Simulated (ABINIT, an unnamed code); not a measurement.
# Barium (Im-3m): electron-phonon coupling, part 2 of 6

Wanted: the coupling constant λ of Barium (Im-3m) at ambient pressure.

ABINIT 10.8.3; DFT PBE, scalar-relativistic, plane waves, PseudoDojo norm-conserving pseudopotentials.

So far. Step 3 (Relaxing the cell and atoms): The volume changes by +0.9 % in this run and stands +0.9 % from the first cell. The relaxed cell has a = 5.028 Å (conventional setting).

The database entry behind the starting cell differs from later determinations by our own check (0.1 to 0.3 % short, probably kX units), so it need not match the best structure at ambient conditions.

### Step 5. Zone-centre response

At q = 0 one unit cell holds all displacements. The response is solved for single atoms along the cell's directions, and symmetry skips those that follow from others. The crystal is treated as a metal, which screens a static field, so no field response is asked.

dfpt_gamma.abi reads:

```

# common to the responses
getwfk_filepath "gso_WFK"
kptopt 2
nqpt 1
qpt 0.0 0.0 0.0
asr 0
chneut 0

# displacements
rfphon 1
rfatpol 1 1
rfdir 1 1 1
tolvrs 1.0d-10
prtwf 0
prtpot 1

# basis, mesh and filling
ecut 21.5
ngkpt 8 8 8
nshiftk 1
shiftk 0.0 0.0 0.0
istwfk *1
occopt 7
tsmear 0.01
nband 11
nstep 100
diemac 1000000.0
prtebands 0
prtgsr 0

# cell and atoms
acell 8.228642739 8.228642739 8.228642739
rprim 
    -0.5773502692 0.5773502692 0.5773502692
    0.5773502692 -0.5773502692 0.5773502692
    0.5773502692 0.5773502692 -0.5773502692
ntypat 1
znucl 56
natom 1
typat 1
xred 
    0.0 0.0 0.0
pp_dirpath "./pseudo"
pseudos "Ba.upf"
```

Command:

```bash
> OMP_NUM_THREADS=1 mpirun -n 4 abinit dfpt_gamma.abi > dfpt_gamma.log
```

Numbers of over 12 decimals in the logs are rounded to 6 here.

dfpt_gamma.abo, the main output file:

```text
[banners, grids, parts of the stress and lines that vanish by symmetry left out]
- input  file    -> dfpt_gamma.abi
- output file    -> dfpt_gamma.abo
- root for input  files -> dfpt_gammai
- root for output files -> dfpt_gammao

 Symmetries : space group Im -3 m (#229); Bravais cI (body-center cubic)
================================================================================
 Values of the parameters that define the memory need of the present run (RF).
     intxc =       0      iscf =       7    lmnmax =       6     lnmax =       6
     mgfft =      36  mpssoang =       3    mqgrid =    3001     natom =       1
  nloc_mem =       1    nspden =       1   nspinor =       1    nsppol =       1
      nsym =      48    n1xccc =    2501    ntypat =       1    occopt =       7
   xclevel =       2
-    mband =          11        mffmem =           1         mkmem =          65
-   mkqmem =          65        mk1mem =          65           mpw =        2093
      nfft =       46656          nkpt =         260
- my_mband =          11
================================================================================
================================================================================

--------------------------------------------------------------------------------
------------- Echo of variables that govern the present computation ------------
--------------------------------------------------------------------------------
-
- outvars: echo of selected default values
-   iomode0 =  0 , fftalg0 =312 , wfoptalg0 =  0
-
- outvars: echo of global parameters not present in the input file
-  max_nthreads =    1
-
 -outvars: echo values of preprocessed input variables --------
            acell      8.2286427390E+00  8.2286427390E+00  8.2286427390E+00 Bohr
              amu      1.37327000E+02
              asr           0
           chneut           0
             ecut      2.15000000E+01 Hartree
-          fftalg         312
           istwfk        1    0    0    0    1    0    0    0    0    0
                         0    0    0    0    0    0    0    0    0    0
                         0    0    0    0    0    0    0    0    0    1
                         0    0    0    1    0    0    0    0    0    0
                         0    0    0    0    0    0    0    0    0    0
                       outvar_i_n : Printing only first  50 k-points.
              ixc     -101130
              kpt      0.00000000E+00  0.00000000E+00  0.00000000E+00
                       1.25000000E-01  0.00000000E+00  0.00000000E+00
                       2.50000000E-01  0.00000000E+00  0.00000000E+00
                       3.75000000E-01  0.00000000E+00  0.00000000E+00
                       [...]
                       outvar_i_n : Printing only first  50 k-points.
           kptopt           2
         kptrlatt        8    0    0      0    8    0      0    0    8
          kptrlen      6.58291419E+01
P           mkmem          65
P          mkqmem          65
P          mk1mem          65
            natom           1
            nband          11
           nbdbuf           2
            ngfft          36      36      36
             nkpt         260
             nqpt           1
            nstep         100
             nsym          48
           ntypat           1
              occ      2.000000  2.000000  2.000000  2.000000  2.000000  0.000000
                       0.000000  0.000000  0.000000  0.000000  0.000000
                       2.000000  2.000000  2.000000  2.000000  2.000000  0.000000
                       0.000000  0.000000  0.000000  0.000000  0.000000
                       [...]
                       prtocc : prtvol=0, do not print more k-points.
           occopt           7
        optdriver           1
        prtebands           0
           prtgsr           0
           prtpot           1
            prtwf           0
           rfphon           1
            rprim     -5.7735026920E-01  5.7735026920E-01  5.7735026920E-01
                       5.7735026920E-01 -5.7735026920E-01  5.7735026920E-01
                       5.7735026920E-01  5.7735026920E-01 -5.7735026920E-01
          spgroup         229
           symrel      1  0  0   0  1  0   0  0  1      -1  0  0   0 -1  0   0  0 -1
                      -1 -1 -1   0  0  1   0  1  0       1  1  1   0  0 -1   0 -1  0
                       0  1  0   1  0  0  -1 -1 -1       0 -1  0  -1  0  0   1  1  1
                       0  0  1  -1 -1 -1   1  0  0       0  0 -1   1  1  1  -1  0  0
                       [...]
           tolvrs      1.00000000E-10
            typat      1
              wtk        0.00195    0.00391    0.00391    0.00391    0.00195    0.00391
                         0.00391    0.00391    0.00391    0.00391    0.00391    0.00391
                         0.00391    0.00391    0.00391    0.00391    0.00391    0.00391
                         0.00391    0.00391    0.00391    0.00391    0.00391    0.00391
                       [...]
                       outvars : Printing only first  50 k-points.
            znucl       56.00000

================================================================================

 chkinp: Checking input parameters for consistency.

================================================================================
== DATASET  1 ==================================================================
-   mpi_nproc: 4, omp_nthreads: 1 (-1 if OMP is not activated)

--- !DatasetInfo
iteration_state: {dtset: 1, }
dimensions: {natom: 1, nkpt: 260, mband: 11, nsppol: 1, nspinor: 1, nspden: 1, mpw: 2093, }
cutoff_energies: {ecut:  21.5, pawecutdg:  -1.0, }
electrons: {nelect:   1.00000000E+01, charge:   0.00000000E+00, occopt:   7.00000000E+00, tsmear:   1.00000000E-02, }
meta: {optdriver: 1, rfphon: 1, }
...

 mkfilename: getwfk from: gso_WFK

 Real(R)+Recip(G) space primitive vectors, cartesian coordinates (Bohr,Bohr^-1):
 R(1)= -4.7508091  4.7508091  4.7508091  G(1)=  0.0000000  0.1052452  0.1052452
 R(2)=  4.7508091 -4.7508091  4.7508091  G(2)=  0.1052452  0.0000000  0.1052452
 R(3)=  4.7508091  4.7508091 -4.7508091  G(3)=  0.1052452  0.1052452  0.0000000
 Unit cell volume ucvol=  4.2890660E+02 bohr^3
 Angles (23,13,12)=  1.09471221E+02  1.09471221E+02  1.09471221E+02 degrees
 setup1 : take into account q-point for computing boxcut.

 getcut: wavevector=  0.0000  0.0000  0.0000  ngfft=  36  36  36
         ecut(hartree)=     21.500   => boxcut(ratio)=   2.09599

--- Pseudopotential description ------------------------------------------------
- pspini: atom type   1  psp file is ./pseudo/Ba.upf

   2.67515015E+02                                ecore*ucvol(ha*bohr**3)
--------------------------------------------------------------------------------

 ==>  initialize data related to q vector <==

 The list of irreducible perturbations for this q vector is:
    1)    idir= 1    ipert=   1

================================================================================

 The perturbation idir=   2  ipert=   1 is
 symmetric of a previously calculated perturbation.
 So, its SCF calculation is not needed.

 The perturbation idir=   3  ipert=   1 is
 symmetric of a previously calculated perturbation.
 So, its SCF calculation is not needed.

--------------------------------------------------------------------------------
 Perturbation wavevector (in red.coord.)   0.000000  0.000000  0.000000
 Perturbation : displacement of atom   1   along direction   1
 Found     6 symmetries that leave the perturbation invariant.
 symkpt : the number of k-points, thanks to the symmetries,
 is reduced to    65 .

--------------------------------------------------------------------------------

--------------------------------------------------------------------------------

 dfpt_looppert : total number of electrons, from k and k+q
  fully or partially occupied states are    1.000000E+01 and    1.000000E+01.
 Initialisation of the first-order wave-functions :
  ireadwf=   0

--- !BeginCycle
iteration_state: {dtset: 1, }
solver: {iscf: 7, nstep: 100, nline: 4, wfoptalg: 0, }
tolerances: {tolvrs: 1.00E-10, }
...

     iter   2DEtotal(Ha)        deltaE(Ha) residm    vres2
-ETOT  1  0.131776     -8.634E+02 1.982E+00 5.506E+01
 ETOT  2  1.16650052547129E-03 -1.306E-01 9.249E-03 5.817E+00
 ETOT  3 -9.91860326280403E-05 -1.266E-03 3.570E-04 4.026E-01
 ETOT  4 -2.39879060188741E-04 -1.407E-04 4.665E-04 4.429E-02
 ETOT  5 -2.49745833173165E-04 -9.867E-06 2.433E-05 1.270E-03
 ETOT  6 -2.50066177102326E-04 -3.203E-07 2.573E-05 8.885E-06
 ETOT  7 -2.50068857837960E-04 -2.681E-09 3.031E-06 6.602E-08
 ETOT  8 -2.50068855223162E-04  2.615E-12 2.689E-06 7.688E-10
 ETOT  9 -2.50068853176799E-04  2.046E-12 3.922E-07 1.880E-11

 At SCF step    9       vres2   =  1.88E-11 < tolvrs=  1.00E-10 =>converged.
================================================================================

 ----iterations are completed or convergence reached----

 Mean square residual over all n,k,spin=   82.843E-11; max=  39.223E-08

 Thirteen components of 2nd-order total energy (hartree) are
 1,2,3: 0th-order hamiltonian combined with 1st-order wavefunctions
     kin0=   5.86371514E+02 eigvalue=   8.66762601E+01  local=  -4.44775957E+02
 4,5,6: 1st-order hamiltonian combined with 1st and 0th-order wfs
 loc psp =  -7.22865122E+02  Hartree=   2.27811171E+02     xc=  -7.86100308E+01
 note that "loc psp" includes a xc core correction that could be resolved
 7,8,9: eventually, occupation + non-local contributions
    edocc=   1.22862694E+02     enl0=   3.63162229E+02   enl1=  -1.00413064E+03
 1-9 gives the relaxation energy (to be shifted if some occ is /=2.0)
   erelax=  -8.63497883E+02
 10,11,12 Non-relaxation  contributions : frozen-wavefunctions and Ewald
 fr.local=   3.76624285E+02 fr.nonlo=   5.02065167E+02  Ewald=   0.00000000E+00
 13,14 Frozen wf xc core corrections (1) and (2)
 frxc 1  =  -9.30441915E+01  frxc 2 =   7.78523722E+01
 Resulting in :
 2DEtotal=   -0.2500688532E-03 Ha. Also 2DEtotal=   -0.680472015188E-02 eV
    (2DErelax=   -8.6349788309E+02 Ha. 2DEnonrelax=    8.6349763302E+02 Ha)
    (  non-var. 2DEtotal :   -2.4916935723E-04 Ha)

================================================================================

 ---- first-order wavefunction calculations are completed ----

 ==> Compute Derivative Database <==

  2nd-order matrix (non-cartesian coordinates, masses not included,
   asr not included )
     j1       j2             matrix element
  dir pert dir pert     real part     imaginary part

   1    1   1    1        -0.0002491687         0.0000000000
   1    1   2    1         0.0000830562         0.0000000000
   1    1   3    1         0.0000830562         0.0000000000
   1    1   2    3         0.0000000000         0.0000000000
   1    1   3    3         0.0000000000         0.0000000000

   2    1   1    1         0.0000830562         0.0000000000
   2    1   2    1        -0.0002491687         0.0000000000
   2    1   3    1         0.0000830562         0.0000000000
   2    1   1    3         0.0000000000         0.0000000000
   2    1   3    3         0.0000000000         0.0000000000

   3    1   1    1         0.0000830562         0.0000000000
   3    1   2    1         0.0000830562         0.0000000000
   3    1   3    1        -0.0002491687         0.0000000000
   3    1   1    3         0.0000000000         0.0000000000
   3    1   2    3         0.0000000000         0.0000000000

   1    3   2    1         0.0000000000         0.0000000000
   1    3   3    1         0.0000000000         0.0000000000

   2    3   1    1         0.0000000000         0.0000000000
   2    3   3    1         0.0000000000         0.0000000000

   3    3   1    1         0.0000000000         0.0000000000
   3    3   2    1         0.0000000000         0.0000000000

  Dynamical matrix, in cartesian coordinates,
   if specified in the inputs, asr has been imposed
     j1       j2             matrix element
  dir pert dir pert     real part    imaginary part

   1    1   1    1        -0.0000036799         0.0000000000
   1    1   2    1        -0.0000000000         0.0000000000
   1    1   3    1        -0.0000000000         0.0000000000

   2    1   1    1        -0.0000000000         0.0000000000
   2    1   2    1        -0.0000036799         0.0000000000
   2    1   3    1        -0.0000000000         0.0000000000

   3    1   1    1        -0.0000000000         0.0000000000
   3    1   2    1        -0.0000000000         0.0000000000
   3    1   3    1        -0.0000036799         0.0000000000

  Phonon wavevector (reduced coordinates) :  0.00000  0.00000  0.00000
 Phonon energies in Hartree :
  -3.834074E-06 -3.834074E-06 -3.834074E-06
 Phonon frequencies in cm-1    :
- -8.414820E-01 -8.414820E-01 -8.414819E-01

== END DATASET(S) ==============================================================
================================================================================

 -outvars: echo values of variables after computation
            acell      8.2286427390E+00  8.2286427390E+00  8.2286427390E+00 Bohr
           etotal     -2.5006885318E-04
            fcart      0.0000000000E+00  0.0000000000E+00  0.0000000000E+00
           strten      0.0000000000E+00  0.0000000000E+00  0.0000000000E+00
================================================================================
```

With one atom there are acoustic modes alone, which should vanish; they come out at 0.84 cm⁻¹ in size, the error that the sum rule removes later.

### Step 6. Phonons on a q mesh

Linear response treats each wavevector of the 4×4×4 mesh in the unit cell; the first-order potentials are kept for the electron-phonon matrix elements.

dfpt_q.abi reads:

```
ndtset 7

# wavevectors
qpt1 0.25 0.0 0.0
qpt2 0.5 0.0 0.0
qpt3 0.25 0.25 0.0
qpt4 0.25 0.25 0.25
qpt5 -0.25 0.25 0.25
qpt6 0.5 0.5 0.25
qpt7 0.5 0.5 0.5

# displacements
getwfk_filepath "gso_WFK"
getwfq_filepath "gso_WFK"
kptopt 3
nqpt 1
rfphon 1
rfatpol 1 1
rfdir 1 1 1
tolvrs 1.0d-10
prtwf 0
prtpot 1

# basis, mesh and filling
ecut 21.5
ngkpt 8 8 8
nshiftk 1
shiftk 0.0 0.0 0.0
istwfk *1
occopt 7
tsmear 0.01
nband 11
nstep 100
diemac 1000000.0
prtebands 0
prtgsr 0

# cell and atoms
acell 8.228642739 8.228642739 8.228642739
rprim 
    -0.5773502692 0.5773502692 0.5773502692
    0.5773502692 -0.5773502692 0.5773502692
    0.5773502692 0.5773502692 -0.5773502692
ntypat 1
znucl 56
natom 1
typat 1
xred 
    0.0 0.0 0.0
pp_dirpath "./pseudo"
pseudos "Ba.upf"
```

Command:

```bash
> OMP_NUM_THREADS=1 mpirun -n 4 abinit dfpt_q.abi > dfpt_q.log
```

dfpt_q.abo, the main output file:

```text
[banners, grids, parts of the stress and lines that vanish by symmetry left out]
- input  file    -> dfpt_q.abi
- output file    -> dfpt_q.abo
- root for input  files -> dfpt_qi
[...]
DATASET    1 : space group Im -3 m (#229); Bravais cI (body-center cubic)
[...]
nfft =       46656          nkpt =         512
[...]
DATASET    2 : space group Im -3 m (#229); Bravais cI (body-center cubic)
[...]
nfft =       46656          nkpt =         512
[...]
DATASET    3 : space group Im -3 m (#229); Bravais cI (body-center cubic)
[...]
nfft =       46656          nkpt =         512
[...]
DATASET    4 : space group Im -3 m (#229); Bravais cI (body-center cubic)
[...]
nfft =       46656          nkpt =         512
[...]
DATASET    5 : space group Im -3 m (#229); Bravais cI (body-center cubic)
[...]
nfft =       46656          nkpt =         512
[...]
DATASET    6 : space group Im -3 m (#229); Bravais cI (body-center cubic)
[...]
nfft =       46656          nkpt =         512
[...]
DATASET    7 : space group Im -3 m (#229); Bravais cI (body-center cubic)
[...]
nfft =       46656          nkpt =         512
[...]
== DATASET  1 ==================================================================
[...]
cutoff_energies: {ecut:  21.5, pawecutdg:  -1.0, }
[...]
Perturbation : displacement of atom   1   along direction   1
[...]
-ETOT  1   25.100551676391     -9.656E+02 1.998E+00 6.065E+05
 ETOT  2   4.329667     -2.077E+01 5.959E-02 8.850E+04
 ETOT  3  0.769811     -3.560E+00 1.211E-03 5.399E+01
 ETOT  4  0.765373     -4.438E-03 1.671E-04 3.650E+00
 ETOT  5  0.765102     -2.705E-04 9.073E-06 5.771E-02
[...]
At SCF step   12       vres2   =  8.48E-12 < tolvrs=  1.00E-10 =>converged.
[...]
Perturbation : displacement of atom   1   along direction   2
[...]
-ETOT  1  0.352398     -8.682E+02 1.984E+00 5.442E+01
[...]
At SCF step   11       vres2   =  2.67E-11 < tolvrs=  1.00E-10 =>converged.
[...]
Phonon wavevector (reduced coordinates) :  0.25000  0.00000  0.00000
 Phonon energies in Hartree :
[...]
Phonon frequencies in cm-1    :
-  1.680928E+01  3.602260E+01  5.111685E+01
[...]
== DATASET  2 ==================================================================
[...]
cutoff_energies: {ecut:  21.5, pawecutdg:  -1.0, }
[...]
Perturbation : displacement of atom   1   along direction   1
[...]
-ETOT  1   6.273087     -9.792E+02 1.941E+00 2.915E+04
[...]
At SCF step   11       vres2   =  1.96E-11 < tolvrs=  1.00E-10 =>converged.
[...]
Perturbation : displacement of atom   1   along direction   2
[...]
-ETOT  1  0.577773     -8.732E+02 1.984E+00 6.152E+01
[...]
At SCF step   10       vres2   =  1.65E-11 < tolvrs=  1.00E-10 =>converged.
[...]
Phonon wavevector (reduced coordinates) :  0.50000  0.00000  0.00000
 Phonon energies in Hartree :
[...]
Phonon frequencies in cm-1    :
-  2.345397E+01  5.158732E+01  7.336022E+01
[...]
== DATASET  3 ==================================================================
[...]
cutoff_energies: {ecut:  21.5, pawecutdg:  -1.0, }
[...]
Perturbation : displacement of atom   1   along direction   1
[...]
-ETOT  1   3.370083     -9.220E+02 2.000E+00 1.808E+04
[...]
Perturbation : displacement of atom   1   along direction   3
[...]
-ETOT  1  0.599272     -8.733E+02 1.985E+00 1.214E+02
[...]
Phonon wavevector (reduced coordinates) :  0.25000  0.25000  0.00000
 Phonon energies in Hartree :
[...]
Phonon frequencies in cm-1    :
-  3.409653E+01  5.318653E+01  6.821805E+01
[...]
== DATASET  4 ==================================================================
[...]
cutoff_energies: {ecut:  21.5, pawecutdg:  -1.0, }
[...]
Perturbation : displacement of atom   1   along direction   1
[...]
-ETOT  1   2.082694     -9.275E+02 2.005E+00 3.775E+03
[...]
Phonon wavevector (reduced coordinates) :  0.25000  0.25000  0.25000
 Phonon energies in Hartree :
[...]
Phonon frequencies in cm-1    :
-  5.586615E+01  5.586615E+01  5.586615E+01
[...]
== DATASET  5 ==================================================================
[...]
cutoff_energies: {ecut:  21.5, pawecutdg:  -1.0, }
[...]
Perturbation : displacement of atom   1   along direction   1
[...]
-ETOT  1   8.032644     -9.216E+02 1.993E+00 8.843E+04
[...]
Phonon wavevector (reduced coordinates) : -0.25000  0.25000  0.25000
 Phonon energies in Hartree :
[...]
Phonon frequencies in cm-1    :
-  4.677539E+01  5.042991E+01  5.042991E+01
[...]
== DATASET  6 ==================================================================
[...]
cutoff_energies: {ecut:  21.5, pawecutdg:  -1.0, }
[...]
Perturbation : displacement of atom   1   along direction   1
[...]
-ETOT  1   3.091711     -9.512E+02 1.998E+00 6.514E+03
[...]
Perturbation : displacement of atom   1   along direction   3
[...]
-ETOT  1   1.599688     -9.033E+02 1.988E+00 2.805E+03
[...]
At SCF step   11       vres2   =  1.24E-11 < tolvrs=  1.00E-10 =>converged.
[...]
Phonon wavevector (reduced coordinates) :  0.50000  0.50000  0.25000
 Phonon energies in Hartree :
[...]
Phonon frequencies in cm-1    :
-  4.591218E+01  6.220869E+01  7.346029E+01
[...]
== DATASET  7 ==================================================================
[...]
cutoff_energies: {ecut:  21.5, pawecutdg:  -1.0, }
[...]
Perturbation : displacement of atom   1   along direction   1
[...]
-ETOT  1   2.101538     -9.275E+02 1.987E+00 2.884E+02
[...]
ETOT  8   1.909567     -8.515E-11 1.087E-12 2.636E-09
 ETOT  9   1.909567     -1.023E-12 9.471E-15 4.486E-11
 At SCF step    9       vres2   =  4.49E-11 < tolvrs=  1.00E-10 =>converged.
[...]
Phonon wavevector (reduced coordinates) :  0.50000  0.50000  0.50000
 Phonon energies in Hartree :
[...]
Phonon frequencies in cm-1    :
-  7.366574E+01  7.366574E+01  7.366574E+01
[...]
fcart7     0.0000000000E+00  0.0000000000E+00  0.0000000000E+00
       
================================================================================
```

Numbers from this step:

```yaml
lowest_mode_on_the_q_mesh_acoustic_ones_at_the_zone_centre_apart: 16.81 cm⁻¹
```

Frequencies (cm⁻¹) before the sum rule at the irreducible wavevectors but Γ, which is solved apart; negative means imaginary. Frequencies by wavevector:

| q (fractions) | star | mode 1 | mode 2 | mode 3 |
| --- | --- | --- | --- | --- |
| 0.25 0 0 | 12 | 16.81 | 36.02 | 51.12 |
| 0.5 0 0 | 6 | 23.45 | 51.59 | 73.36 |
| 0.25 0.25 0 | 24 | 34.1 | 53.19 | 68.22 |
| 0.25 0.25 0.25 | 2 | 55.87 | 55.87 | 55.87 |
| -0.25 0.25 0.25 | 6 | 46.78 | 50.43 | 50.43 |
| 0.5 0.5 0.25 | 12 | 45.91 | 62.21 | 73.46 |
| 0.5 0.5 0.5 | 1 | 73.67 | 73.67 | 73.67 |

[end of part 2 of 6]

[Host names and launcher messages were left out of these logs when they were recorded.]

[Logs are printed without paths, hosts, clocks, repeated set-up lines and the standing remarks that a program may print on its own settings, such as how far it seeks lower states.]

[Hosts, paths, dates, database ids (printed as entryN), source tags and the programs' standing remarks are cut or masked in the printed files.]
